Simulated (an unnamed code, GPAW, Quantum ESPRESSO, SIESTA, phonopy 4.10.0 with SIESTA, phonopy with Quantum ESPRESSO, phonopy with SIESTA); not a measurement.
## Sn: vibrational entropy S against temperature, fitted and tested on a withheld row

System: Sn, 2 Sn in the cell, space group I4_1/amd. Cell as run: a = 4.402, b = 4.402, c = 4.402 Å, angles 97.3, 97.3, 138.1°, 2 atoms.

Method: DFT LDA, numerical atomic orbitals (DZP), PseudoDojo norm-conserving pseudopotentials converted to PSML (phonopy 4.10.0 with SIESTA 5.4.2). Settings shared by all rows: grid guard on, DZP basis, cutoff 800 Ry, orbital energy shift 0.005 Ry, smearing width 0.1 eV, 7×7×7 k-mesh, own relaxed cell on, 2×2×2 supercell, displacement 0.02 Å, n displaced cells 1. These are harmonic frequencies at zero temperature: anharmonic shifts and linewidths and thermal expansion are left out. The q mesh stands for a supercell only 8.7 Å across, so branches between the solved wavevectors are rough. The structure comes from a database and need not be the phase that is stable at ambient conditions.

Harmonic thermodynamic functions per atom, summed by phonopy over a mesh off the zone centre; melting is ignored.

Results; the value marked ? is withheld:

```tsv
temperature (K)	vibrational entropy S (J/mol-atom/K)
0	0.00
50	11.61
100	24.62
200	40.58
300	50.44
400	57.52
500	?
600	67.57
700	71.40
800	74.72
900	77.65
1000	80.28
```

**Question.** Fit the rows given and predict the vibrational entropy S at temperature = 500 K.

**Law.** At high temperature the harmonic entropy is S = 3R [ln(T/θ₀) + 1] + b/T², with kθ₀ the geometric mean of ħω, so S − 3R ln T is a straight line in 1/T² (3R = 24.943 J/(mol K), T in K). Only rows from 300 K up are used. In symbols, S − 3R ln T = c0 + c1 (10⁴/T²), with vibrational entropy S in J/mol-atom/K.

**Fit.** Least squares on 7 rows: the means are 0.0371096 for 10⁴/T² and -91.9745 for S − 3R ln T; the sums about the means are Sxx = 0.00829651 and Sxy = 0.015917. So c1 = Sxy/Sxx = 1.9185 and c0 = -91.9745 − c1 × 0.0371096 = -92.0457.

```tsv
temperature (K)	10⁴/T²	S − 3R ln T	computed	fit	computed − fit
300	0.11111	-91.8317	50.44	50.439	0.001
400	0.0625	-91.9275	57.52	57.522	-0.002
600	0.027778	-91.9912	67.57	67.569	0.001
700	0.020408	-92.0062	71.40	71.400	0.000
800	0.015625	-92.0169	74.72	74.721	-0.001
900	0.012346	-92.0249	77.65	77.653	-0.003
1000	0.01	-92.0229	80.28	80.276	0.004
```

The intercept is 3R (1 − ln θ₀), so θ₀ = exp(1 − c0/3R) = 109 K, or 75.7 cm⁻¹.

**Prediction.** At temperature = 500 K, 10⁴/T² = 0.04, the fit gives S − 3R ln T = -91.9690, so the law predicts 63.044 J/mol-atom/K. The computed value is 63.04 J/mol-atom/K, within one unit of its last digit of the prediction. The row lies between fitted rows, so this is an interpolation.

Run time: 10 min on 4 threads of Intel Xeon at 2.70GHz, shared host (SIESTA, forces on displaced supercells, LDA, Sn, 2 atoms in the unit cell, k-mesh 7×7×7, basis DZP, supercell 2×2×2).

[Host names and launcher messages were left out of these logs when they were recorded.]

[Logs are printed without paths, hosts, clocks, repeated set-up lines and the standing remarks that a program may print on its own settings, such as how far it seeks lower states.]

[Hosts, paths, dates, database ids (printed as entryN), source tags and the programs' standing remarks are cut or masked in the printed files.]

[This study's Quantum ESPRESSO runs used version 7.5.]
